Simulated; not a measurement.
**V_C in K2PdC2 (P-3m1), charge +2**

Wanted: the geometry of V_C at charge +2 in K2PdC2 (P-3m1), and the states that it brings. We take a cell of 60 host atoms with 1 C taken out.

Method: plane-wave PAW DFT, PBEsol; relaxation and single points of a defect supercell at fixed charge in a uniform background.

### 1. Starting point

The cell holds 59 atoms: 24 K, 12 Pd and 23 C. Cell: a = 10.174 Å, b = 15.261 Å, c = 10.454 Å, α = 90.0°, β = 90.0°, γ = 120.0°. It derives from K2PdC2 (space group P-3m1). Nearest the centre at fractional (0.500, 0.667, 0.311): C54 at 1.27 Å, Pd57 at 1.98 Å, K21 at 2.98 Å, K11 at 2.98 Å, K51 at 2.98 Å, Pd53 at 3.25 Å, K42 at 3.44 Å, K52 at 3.44 Å. The cell carries charge +2.

Coordinates:

```xyz
59
Lattice="10.1739 0.0000 0.0000 -7.6304 13.2163 0.0000 0.0000 0.0000 10.4545" Properties=species:S:1:pos:R:3 pbc="T T T"
K     2.5435    1.4685    3.7628
K     0.0000    2.9369    1.4645
Pd    0.0000    0.0000    0.0000
C     0.0000    0.0000    3.2486
C     0.0000    0.0000    1.9786
K     2.5435    1.4685    8.9900
K     0.0000    2.9369    6.6917
Pd    0.0000    0.0000    5.2272
C     0.0000    0.0000    8.4759
C     0.0000    0.0000    7.2059
K     0.0000    5.8739    3.7628
K    -2.5435    7.3424    1.4645
Pd   -2.5435    4.4054    0.0000
C    -2.5435    4.4054    3.2486
C    -2.5435    4.4054    1.9786
K     0.0000    5.8739    8.9900
K    -2.5435    7.3424    6.6917
Pd   -2.5435    4.4054    5.2272
C    -2.5435    4.4054    8.4759
C    -2.5435    4.4054    7.2059
K    -2.5435   10.2793    3.7628
K    -5.0869   11.7478    1.4645
Pd   -5.0869    8.8108    0.0000
C    -5.0869    8.8108    3.2486
C    -5.0869    8.8108    1.9786
K    -2.5435   10.2793    8.9900
K    -5.0869   11.7478    6.6917
Pd   -5.0869    8.8108    5.2272
C    -5.0869    8.8108    8.4759
C    -5.0869    8.8108    7.2059
K     7.6304    1.4685    3.7628
K     5.0869    2.9369    1.4645
Pd    5.0869    0.0000    0.0000
C     5.0869    0.0000    3.2486
C     5.0869    0.0000    1.9786
K     7.6304    1.4685    8.9900
K     5.0869    2.9369    6.6917
Pd    5.0869    0.0000    5.2272
C     5.0869    0.0000    8.4759
C     5.0869    0.0000    7.2059
K     5.0869    5.8739    3.7628
K     2.5435    7.3424    1.4645
Pd    2.5435    4.4054    0.0000
C     2.5435    4.4054    3.2486
C     2.5435    4.4054    1.9786
K     5.0869    5.8739    8.9900
K     2.5435    7.3424    6.6917
Pd    2.5435    4.4054    5.2272
C     2.5435    4.4054    8.4759
C     2.5435    4.4054    7.2059
K     2.5435   10.2793    3.7628
K     0.0000   11.7478    1.4645
Pd    0.0000    8.8108    0.0000
C     0.0000    8.8108    1.9786
K     2.5435   10.2793    8.9900
K     0.0000   11.7478    6.6917
Pd    0.0000    8.8108    5.2272
C     0.0000    8.8108    8.4759
C     0.0000    8.8108    7.2059
```

Screening for the image-charge correction: ε∞ = (3.61, 3.61, 9.37), ε0 = (6.18, 6.18, 20.91), computed on the host (DFPT, PBEsol).

The cell's shortest repeat is 10.2 Å.

### 2. Geometry, PBEsol

The atoms start from small random displacements. Forces are taken at one point at (¼, ¼, ¼). The cell holds 2 electrons fewer than the neutral one, with a uniform background that keeps it neutral on the whole.

File qp2.relax/input.yaml:

```yaml
crystal:
  lattice:
    - [5.08693796, -3.0e-08, 0.0]
    - [-2.54346896, 4.40541752, 0.0]
    - [0.0, 0.0, 5.22724603]
  atoms:
    - { symbol: K, position: [0.66666667, 0.33333333, 0.71983697] }
    - { symbol: K, position: [0.33333333, 0.66666667, 0.28016303] }
    - { symbol: Pd, position: [0.0, 0.0, 0.0] }
    - { symbol: C, position: [0.0, 0.0, 0.62147987] }
    - { symbol: C, position: [0.0, 0.0, 0.37852013] }
  supercell: [2, 3, 2]
  defects: [{ vacancy: 53 }]
total_charge: 2
basis:
  ecutwfc: 420
  xc_grid: 2
hamiltonian:
  xc: pbesol
kpoints:
  mp_grid: { grid: [1, 1, 1], shift: [0.25, 0.25, 0.25] }
scf:
  occupations: { method: fixed }
  max_iter: 100
output:
  forces: true
  charged_corrections: { epsilon: [3.61, 3.61, 9.37], static_epsilon: [6.18, 6.18, 20.91] }
relax:
  f_tol: 0.02
  max_steps: 80
  random_displacement: { seed: 364 }
checkpoint:
  write: "../qp2.relax.run"
  compress: false
  write_wavefunctions: true
  write_every: 100000
```

Run with:

```bash
$ dft run input.yaml --threads 4 --pin off --max-ram 6594MiB --backend cpu --events-out ev --progress --plain --runs-dir out
```

Numbers of over 12 decimals in the logs are rounded to 6 here.

Log:

```text
[... repeated set-up lines and file paths are left out, and long positions are rounded to six places ...]
Engine: dft, aarch64-unknown-linux-gnu
Pseudopotentials: kind: paw
Pseudopotential: K, paw, valence charge 9, recommended cutoff 420 eV (normal), K.paw
Pseudopotential: Pd, paw, valence charge 18, recommended cutoff 420 eV (normal), Pd.paw
Pseudopotential: C, paw, valence charge 4, recommended cutoff 420 eV (normal), C.paw
Functional definition: PBEsol
  exchange = pbesol_x
  correlation = pbesol_c
Crystal: 59 atoms, lattice volume = 1405.716 Å³
Basis set: ecut = 420 eV, 27449 PW (Γ), exchange–correlation on 144×216×144 points (8 copies of the dense FFT grid, shifted against one another)
Bands: 320, of which v1, the nominal top of the filled ones, is band 261 counted from 1 (260 counted from 0)
Symmetry: 1 space group operations
k-points: 1
Non-local potential: K, projectors of the file, l = 0: 3, l = 1: 2, l = 2: 2
Non-local potential: Pd, projectors of the file, l = 0: 2, l = 1: 2, l = 2: 2, l = 3: 1
Non-local potential: C, projectors of the file, l = 0: 2, l = 1: 2, l = 2: 1
PAW form: soft (Blöchl's): semilocal exchange-correlation on the pseudo side does not see the compensation charge
PAW frozen core: K, regenerated for the run's functional, and the local potential with it (the file was generated under x = pbe(κ = 0.804, μ = 0.219515), c = pbe(β = 0.066725))
PAW frozen core: Pd, regenerated for the run's functional, and the local potential with it (the file was generated under x = pbe(κ = 0.804, μ = 0.219515), c = pbe(β = 0.066725))
PAW frozen core: C, regenerated for the run's functional, and the local potential with it (the file was generated under x = pbe(κ = 0.804, μ = 0.219515), c = pbe(β = 0.066725))
PAW one-centre angular grid: K, 110 points (default); XC on 64 Gauss nodes
PAW one-centre angular grid: Pd, 590 points (default); XC on 64 Gauss nodes
PAW one-centre angular grid: C, 110 points (default); XC on 64 Gauss nodes
Initial density: superposition of atomic densities (neutral atoms scaled as one to the charged cell's electrons: chi_scale 0, normalization atom), corrected by the library's trained network
Initial wavefunctions: pseudopotential atomic-orbital guess
Functional: x = pbesol(κ = 0.804, μ = 0.123457), c = pbesol(β = 0.046)
SCF iter   1: F=—  HF=-124940.047073 eV  |F-HF|=—  |Δ(HF+E_count)|=         —  Δρ=1.88e-2  dr2=1.46e1  ethr=1.77e-3  ⟨swp⟩=4.0  Hψ=1037  notcnv=0  defer=57
preconditioner: auto → Resta (q_TF=auto, 2.313 Å⁻¹)  ε∞=3.9  [insulator: Δε(μ)=1.001 eV  Ē_g=11.310 eV  n_scr=300 (ndim 8)  ℏωp=19.3 eV  f_vac=0.143  ε∞_Penn≈3.9]
SCF iter   2: F=—  HF=-124940.769971 eV  |F-HF|=—  |Δ(HF+E_count)|=   7.23e-1  Δρ=3.84e-2  dr2=6.59e1  ethr=1.77e-3  ⟨swp⟩=2.0  Hψ=457  notcnv=0  defer=57  recentre
SCF iter   3: F=—  HF=-124938.754109 eV  |F-HF|=—  |Δ(HF+E_count)|=    2.02e0  Δρ=1.18e-2  dr2=7.62e0  ethr=1.77e-3  ⟨swp⟩=3.0  Hψ=458  notcnv=0  defer=57
SCF iter   4: F=—  HF=-124938.003684 eV  |F-HF|=—  |Δ(HF+E_count)|=   7.50e-1  Δρ=7.97e-3  dr2=3.90e0  ethr=1.46e-3  ⟨swp⟩=2.0  Hψ=350  notcnv=0  defer=56
SCF iter   5: F=—  HF=-124938.504992 eV  |F-HF|=—  |Δ(HF+E_count)|=   5.01e-1  Δρ=3.03e-2  dr2=5.45e1  ethr=7.46e-4  ⟨swp⟩=2.0  Hψ=368  notcnv=0  defer=57  recentre
SCF iter   6: F=—  HF=-124937.700778 eV  |F-HF|=—  |Δ(HF+E_count)|=   8.04e-1  Δρ=1.68e-2  dr2=1.45e1  ethr=7.46e-4  ⟨swp⟩=1.0  Hψ=348  notcnv=0  defer=55
SCF iter   7: F=—  HF=-124937.787070 eV  |F-HF|=—  |Δ(HF+E_count)|=   8.63e-2  Δρ=7.81e-3  dr2=3.13e0  ethr=7.46e-4  ⟨swp⟩=2.0  Hψ=284  notcnv=0  defer=56
SCF iter   8: F=—  HF=-124937.708170 eV  |F-HF|=—  |Δ(HF+E_count)|=   7.89e-2  Δρ=6.48e-3  dr2=2.52e0  ethr=5.99e-4  ⟨swp⟩=1.0  Hψ=348  notcnv=0  defer=52
SCF iter   9: F=—  HF=-124937.655876 eV  |F-HF|=—  |Δ(HF+E_count)|=   5.23e-2  Δρ=5.61e-3  dr2=1.85e0  ethr=4.83e-4  ⟨swp⟩=1.0  Hψ=268  notcnv=0  defer=52
SCF iter  10: F=—  HF=-124937.775256 eV  |F-HF|=—  |Δ(HF+E_count)|=   1.19e-1  Δρ=2.89e-2  dr2=4.94e1  ethr=3.55e-4  ⟨swp⟩=1.0  Hψ=268  notcnv=0  defer=52  recentre
SCF iter  11: F=—  HF=-124937.590241 eV  |F-HF|=—  |Δ(HF+E_count)|=   1.85e-1  Δρ=3.97e-3  dr2=5.13e-1  ethr=3.55e-4  ⟨swp⟩=1.0  Hψ=348  notcnv=0  defer=52
SCF iter  12: F=—  HF=-124937.579058 eV  |F-HF|=—  |Δ(HF+E_count)|=   1.12e-2  Δρ=3.91e-3  dr2=9.40e-1  ethr=9.83e-5  ⟨swp⟩=1.0  Hψ=268  notcnv=0  defer=52
SCF iter  13: F=—  HF=-124937.562175 eV  |F-HF|=—  |Δ(HF+E_count)|=   1.69e-2  Δρ=2.90e-3  dr2=3.22e-1  ethr=9.83e-5  ⟨swp⟩=1.0  Hψ=268  notcnv=0  defer=52
SCF iter  14: F=—  HF=-124937.563014 eV  |F-HF|=—  |Δ(HF+E_count)|=   8.40e-4  Δρ=8.24e-3  dr2=3.06e0  ethr=6.17e-5  ⟨swp⟩=2.0  Hψ=273  notcnv=0  defer=56  recentre
SCF iter  15: F=—  HF=-124937.559363 eV  |F-HF|=—  |Δ(HF+E_count)|=   3.65e-3  Δρ=2.22e-3  dr2=1.58e-1  ethr=6.17e-5  ⟨swp⟩=2.0  Hψ=285  notcnv=0  defer=56
SCF iter  16: F=—  HF=-124937.555139 eV  |F-HF|=—  |Δ(HF+E_count)|=   4.22e-3  Δρ=2.28e-3  dr2=3.06e-1  ethr=3.03e-5  ⟨swp⟩=1.0  Hψ=348  notcnv=0  defer=52
SCF iter  17: F=—  HF=-124937.557709 eV  |F-HF|=—  |Δ(HF+E_count)|=   2.57e-3  Δρ=5.17e-3  dr2=1.52e0  ethr=3.03e-5  ⟨swp⟩=1.0  Hψ=268  notcnv=0  defer=54  recentre
SCF iter  18: F=—  HF=-124937.551759 eV  |F-HF|=—  |Δ(HF+E_count)|=   5.95e-3  Δρ=1.54e-3  dr2=1.39e-1  ethr=3.03e-5  ⟨swp⟩=1.0  Hψ=268  notcnv=0  defer=53
SCF iter  19: F=—  HF=-124937.549499 eV  |F-HF|=—  |Δ(HF+E_count)|=   2.26e-3  Δρ=6.41e-4  dr2=1.63e-2  ethr=2.65e-5  ⟨swp⟩=1.0  Hψ=268  notcnv=0  defer=52
SCF iter  20: F=—  HF=-124937.549276 eV  |F-HF|=—  |Δ(HF+E_count)|=   2.23e-4  Δρ=4.43e-4  dr2=7.22e-3  ethr=3.12e-6  ⟨swp⟩=1.0  Hψ=268  notcnv=0  defer=52
SCF iter  21: F=—  HF=-124937.549979 eV  |F-HF|=—  |Δ(HF+E_count)|=   7.03e-4  Δρ=3.27e-4  dr2=5.77e-3  ethr=1.38e-6  ⟨swp⟩=1.0  Hψ=320  notcnv=0  defer=52
SCF iter  22: F=—  HF=-124937.549902 eV  |F-HF|=—  |Δ(HF+E_count)|=   7.65e-5  Δρ=2.96e-4  dr2=4.57e-3  ethr=1.10e-6  ⟨swp⟩=1.0  Hψ=268  notcnv=0  defer=52
SCF iter  23: F=—  HF=-124937.549884 eV  |F-HF|=—  |Δ(HF+E_count)|=   1.90e-5  Δρ=2.03e-4  dr2=1.59e-3  ethr=8.76e-7  ⟨swp⟩=1.0  Hψ=268  notcnv=0  defer=52
SCF iter  24: F=—  HF=-124937.549856 eV  |F-HF|=—  |Δ(HF+E_count)|=   2.78e-5  Δρ=1.37e-4  dr2=8.79e-4  ethr=3.04e-7  ⟨swp⟩=1.0  Hψ=268  notcnv=0  defer=52
SCF iter  25: F=—  HF=-124937.549849 eV  |F-HF|=—  |Δ(HF+E_count)|=   6.52e-6  Δρ=9.85e-5  dr2=5.09e-4  ethr=1.68e-7  ⟨swp⟩=1.0  Hψ=268  notcnv=0  defer=52
SCF iter  26: F=—  HF=-124937.549852 eV  |F-HF|=—  |Δ(HF+E_count)|=   2.68e-6  Δρ=9.16e-5  dr2=4.78e-4  ethr=9.75e-8  ⟨swp⟩=1.0  Hψ=268  notcnv=0  defer=52
[...]
relax step   6: F+E_penalty+E_count = -124940.99228773 eV  Δ(F+E_penalty+E_count) = -7.729e-3 eV  max|allowed force component| = 7.456e-2 eV/Å  Δτ_max = 0.0846 Å  (22 SCF iters, accepted)
SCF iter   1: F=—  HF=-124941.024399 eV  |F-HF|=—  |Δ(HF+E_count)|=         —  Δρ=3.12e-3  dr2=3.89e-1  ethr=1.69e-4  ⟨swp⟩=5.0  Hψ=650  notcnv=0  defer=57
SCF iter   2: F=—  HF=-124941.766665 eV  |F-HF|=—  |Δ(HF+E_count)|=   7.42e-1  Δρ=2.92e-2  dr2=4.56e1  ethr=7.45e-5  ⟨swp⟩=2.0  Hψ=456  notcnv=0  defer=57  recentre
SCF iter   3: F=—  HF=-124941.020618 eV  |F-HF|=—  |Δ(HF+E_count)|=   7.46e-1  Δρ=2.95e-3  dr2=3.69e-1  ethr=7.45e-5  ⟨swp⟩=3.0  Hψ=378  notcnv=0  defer=57
SCF iter   4: F=—  HF=-124941.010499 eV  |F-HF|=—  |Δ(HF+E_count)|=   1.01e-2  Δρ=2.28e-3  dr2=1.84e-1  ethr=7.08e-5  ⟨swp⟩=1.0  Hψ=348  notcnv=0  defer=56
SCF iter   5: F=—  HF=-124941.002385 eV  |F-HF|=—  |Δ(HF+E_count)|=   8.11e-3  Δρ=2.17e-3  dr2=1.44e-1  ethr=3.53e-5  ⟨swp⟩=2.0  Hψ=270  notcnv=0  defer=53
SCF iter   6: F=—  HF=-124940.999520 eV  |F-HF|=—  |Δ(HF+E_count)|=   2.86e-3  Δρ=1.44e-3  dr2=2.53e-2  ethr=2.75e-5  ⟨swp⟩=1.0  Hψ=268  notcnv=0  defer=52
SCF iter   7: F=—  HF=-124941.005169 eV  |F-HF|=—  |Δ(HF+E_count)|=   5.65e-3  Δρ=3.33e-3  dr2=4.09e-1  ethr=4.85e-6  ⟨swp⟩=2.0  Hψ=365  notcnv=0  defer=57  recentre
SCF iter   8: F=—  HF=-124941.004901 eV  |F-HF|=—  |Δ(HF+E_count)|=   2.68e-4  Δρ=3.75e-3  dr2=5.80e-1  ethr=4.85e-6  ⟨swp⟩=2.0  Hψ=310  notcnv=0  defer=55
SCF iter   9: F=—  HF=-124941.001168 eV  |F-HF|=—  |Δ(HF+E_count)|=   3.73e-3  Δρ=2.12e-3  dr2=1.66e-1  ethr=4.85e-6  ⟨swp⟩=1.0  Hψ=268  notcnv=0  defer=52
SCF iter  10: F=—  HF=-124940.997364 eV  |F-HF|=—  |Δ(HF+E_count)|=   3.80e-3  Δρ=1.07e-3  dr2=1.43e-2  ethr=4.85e-6  ⟨swp⟩=2.0  Hψ=288  notcnv=0  defer=52
SCF iter  11: F=—  HF=-124940.996191 eV  |F-HF|=—  |Δ(HF+E_count)|=   1.17e-3  Δρ=5.78e-4  dr2=1.43e-2  ethr=2.74e-6  ⟨swp⟩=1.0  Hψ=268  notcnv=0  defer=52
SCF iter  12: F=—  HF=-124940.995780 eV  |F-HF|=—  |Δ(HF+E_count)|=   4.11e-4  Δρ=2.64e-4  dr2=2.56e-3  ethr=2.74e-6  ⟨swp⟩=1.0  Hψ=348  notcnv=0  defer=52
SCF iter  13: F=—  HF=-124940.995657 eV  |F-HF|=—  |Δ(HF+E_count)|=   1.22e-4  Δρ=1.22e-4  dr2=5.19e-4  ethr=4.91e-7  ⟨swp⟩=1.0  Hψ=268  notcnv=0  defer=52
SCF iter  14: F=—  HF=-124940.995643 eV  |F-HF|=—  |Δ(HF+E_count)|=   1.41e-5  Δρ=7.63e-5  dr2=1.82e-4  ethr=9.94e-8  ⟨swp⟩=1.0  Hψ=268  notcnv=0  defer=52
SCF iter  15: F=—  HF=-124940.995625 eV  |F-HF|=—  |Δ(HF+E_count)|=   1.82e-5  Δρ=5.97e-5  dr2=1.56e-4  ethr=3.49e-8  ⟨swp⟩=2.0  Hψ=308  notcnv=0  defer=52
SCF iter  16: F=—  HF=-124940.995576 eV  |F-HF|=—  |Δ(HF+E_count)|=   4.94e-5  Δρ=3.82e-5  dr2=7.52e-5  ethr=3.00e-8  ⟨swp⟩=1.0  Hψ=268  notcnv=0  defer=52
SCF iter  17: F=—  HF=-124940.996601 eV  |F-HF|=—  |Δ(HF+E_count)|=   1.03e-3  Δρ=1.43e-5  dr2=5.01e-6  ethr=1.44e-8  ⟨swp⟩=1.0  Hψ=268  notcnv=0  defer=52
SCF iter  18: F=—  HF=-124940.996601 eV  |F-HF|=—  |Δ(HF+E_count)|=   1.72e-7  Δρ=7.46e-6  dr2=1.12e-6  ethr=9.60e-10  ⟨swp⟩=2.0  Hψ=371  notcnv=0  defer=52
SCF iter  19: F=—  HF=-124940.996601 eV  |F-HF|=—  |Δ(HF+E_count)|=   7.74e-8  Δρ=8.18e-6  dr2=3.23e-6  ethr=2.14e-10  ⟨swp⟩=2.0  Hψ=364  notcnv=0  defer=52  recentre
SCF iter  20: F=—  HF=-124940.996601 eV  |F-HF|=—  |Δ(HF+E_count)|=   1.64e-8  Δρ=3.28e-6  dr2=5.08e-7  ethr=2.14e-10  ⟨swp⟩=2.0  Hψ=269  notcnv=0  defer=52
SCF iter  21: F=-124940.996601 eV  HF=-124940.996601 eV  |F-HF|=2.62e-9  |Δ(HF+E_count)|=   3.64e-9  Δρ=1.37e-6  dr2=3.75e-8  ethr=1.92e-11  ⟨swp⟩=3.0  Hψ=832  notcnv=0
SCF 7 converged in 21 iterations: F = -124940.996601 eV  dr2 = 3.75e-8
relax step   7: F+E_penalty+E_count = -124940.99660126 eV  Δ(F+E_penalty+E_count) = -4.314e-3 eV  max|allowed force component| = 1.577e-2 eV/Å  Δτ_max = 0.0412 Å  (21 SCF iters, accepted)
NSCF: frozen V_eff on 1 k-points
the band table was solved once a step of the walk had ended and its energy, with any forces and stress, was formed, with the checks that follow a solve (1366 applications of the Hamiltonian). They found nothing against the state; [...]
SCF converged after 21 iterations
Free energy (F): -124940.996601 eV
Harris-Foulkes:  -124940.996601 eV  (|F-HF|=2.62e-9)
Internal energy: -124940.996601 eV  (E = F + TS)
E sigma→0 (E₀):  -124940.996601 eV
Fermi energy:    4.785549 eV
--- Per-component energies (eV) ---
  E_band       = -7048.279027
  E_kinetic    = 14239.304472
  E_local      = -58567.590825  (includes V_loc(G=0)·N_el)
  E_nonlocal   = 3582.779823
  E_hartree    = 23141.740999
  E_xc         = -6272.984753
  E_vxc        = -7772.563425  (∫ρ·V_xc dr)
  E_paw        = -64686.296837  (= ΣΔE_a)
  E_vpaw       = -4813.689319  (= ΣTr[D̂ρ^β])
  E_aug_tail   = 0.002544  (compensation charges beyond the density's cutoff)
  E_ewald      = -36384.656870
  E_core_change = 6.704845  (= ΣΔE_core)
  E_smearing   = -0.000000  (= −TS)
  E_closure    = -0.000000  (closes the sum)
  E_deformation_potential = 23.686319  (in the stress; not in F)
  Σ components = -124940.996601   (vs F -124940.996601, Δ=0.00e0)
--- Forces (eV/Å), atoms counted from 1 ---
  atom   1  K     -0.00067955    -0.00061701    -0.00094791
  atom   2  K     -0.00278780     0.00269132    -0.00039287
  [... 8 atoms left out ...]
  atom  11  K     -0.00040830     0.00309651     0.00155366
  atom  12  K      0.00247976    -0.00221520     0.00044695
  [... 8 atoms left out ...]
  atom  21  K      0.00205121    -0.00376313    -0.00141478
  [... 20 atoms left out ...]
  atom  42  K     -0.00213261    -0.00055602     0.00099880
  [... 8 atoms left out ...]
  atom  51  K     -0.00256238     0.00120038     0.00176222
  atom  52  K     -0.00095025    -0.00349108     0.00131050
  atom  53  Pd    -0.00461794    -0.00669715    -0.00049690
  atom  54  C      0.00553731     0.00256558    -0.01015963
  [... 2 atoms left out ...]
  atom  57  Pd    -0.00745672     0.00068795    -0.00112595
  [... 1 atom left out ...]
  atom  59  C      0.00040160     0.00131714     0.00783528
  max |Σ_I F_I| component: 1.18e-4 eV/Å
--- Charged-cell corrections in eV (Makov–Payne, q = +2.000 e, ε = [6.180, 6.180, 20.910]) ---
  F (periodic)     = -124940.996601  (uncorrected; the corrections below are reported, never added to it)
  E_corr1          = +0.616353  (monopole, q²α_M/2ε̄L, of the cell on which ε is isotropic)
  F Makov-Payne    = -124940.380248  (F + E_corr1; no measured alignment; for a localised charge, not one spread in a band: unchecked)
  no potential alignment in this run, which stands beside a crystal: run the host's input off dft write-host-input, and read the two finished runs by dft place-levels (neither reads a slab, a wire or a sheet, whose cell leaves a vacuum)
--- Band table (eV) ---
  k-point 0: bands = ["-80.1697", "-78.6007", "-78.1394", "-78.1267", [... 312 left out ...] "10.7403", "10.7623", "10.8043", "10.8374"]
--- Relaxed structure (7 steps of the walk, 6 accepted, 0 SCFs on fresh bases) ---
  F+E_penalty+E_count = -124940.99660126 eV   max|allowed force component| = 1.577e-2 eV/Å
  atoms:
    - { symbol: K, position: [0.333536, 0.111200, 0.359021] }
    - { symbol: K, position: [0.165479, 0.220399, 0.139771] }
    [... 8 atoms left out ...]
    - { symbol: K, position: [0.330105, 0.439131, 0.362693] }
    - { symbol: K, position: [0.150760, 0.550065, 0.140701] }
    [... 8 atoms left out ...]
    - { symbol: K, position: [0.329516, 0.780286, 0.361130] }
    [... 20 atoms left out ...]
    - { symbol: K, position: [0.675005, 0.549791, 0.138858] }
    [... 8 atoms left out ...]
    - { symbol: K, position: [0.839629, 0.779806, 0.359225] }
    - { symbol: K, position: [0.675558, 0.901238, 0.137569] }
    - { symbol: Pd, position: [0.500091, 0.667299, 0.010778] }
    - { symbol: C, position: [0.500076, 0.667067, 0.186510] }
    [... 2 atoms left out ...]
    - { symbol: Pd, position: [0.500652, 0.666645, 0.500717] }
    [... 1 atom left out ...]
    - { symbol: C, position: [0.500575, 0.666781, 0.686676] }
```

Run time: 3.5 min. Hardware: 4 threads of Arm Neoverse V2, shared host; peak memory 2.6 GiB; 14 min of CPU time.

Step by step:

```
step  energy less that of the first step (eV)  largest force component (eV/Å)
   1                                   0.0000                         17.1723
   2                                  -3.0795                          2.0313
   3                                  -3.4227                          0.3706
   4                                  -3.4347                          0.0722
   5                                  -3.4252                          0.2155
   6                                  -3.4424                          0.0746
   7                                  -3.4468                          0.0158
```

Relaxation step 5 was tried and not accepted.

The atoms that moved most (Å, from the sites as typed, ahead of the random displacement, the mean shift of all atoms taken out):

```
atom      dx      dy      dz  length
 K52  -0.005   0.162  -0.029   0.165
 K42   0.127  -0.077  -0.016   0.150
 K12  -0.121  -0.074   0.003   0.142
 K26  -0.097   0.064  -0.050   0.126
 K55   0.100   0.059  -0.045   0.125
 K16   0.001  -0.116  -0.025   0.118
Pd53  -0.005   0.007   0.110   0.110
 K47   0.075  -0.047   0.055   0.105
```

The largest force component ends at 0.0158 eV/Å, within the tolerance of 0.02 eV/Å. The energy fell by 3.45 eV, counted from the randomly displaced start.

Neighbours of the ideal centre at the end:

```
atom  distance (Å)
 C54         1.299
Pd57         1.986
 K51         3.035
 K21         3.050
 K11         3.056
Pd53         3.136
 K12         3.554
 K42         3.572
 K52         3.590
```

(Continued in part 2 of 2.)

[Logs are printed without paths, hosts, clocks, repeated set-up lines and the standing remarks that a program may print on its own settings, such as how far it seeks lower states.]

[Hosts, paths, dates, database ids (printed as entryN), source tags and the programs' standing remarks are cut or masked in the printed files.]

[A defect's name tells the site on which it was built; relaxed atoms can leave that site.]

[For some hosts the program warned that the k-mesh of the response run may be too coarse for force constants and the static dielectric constant; such warnings are not shown here.]
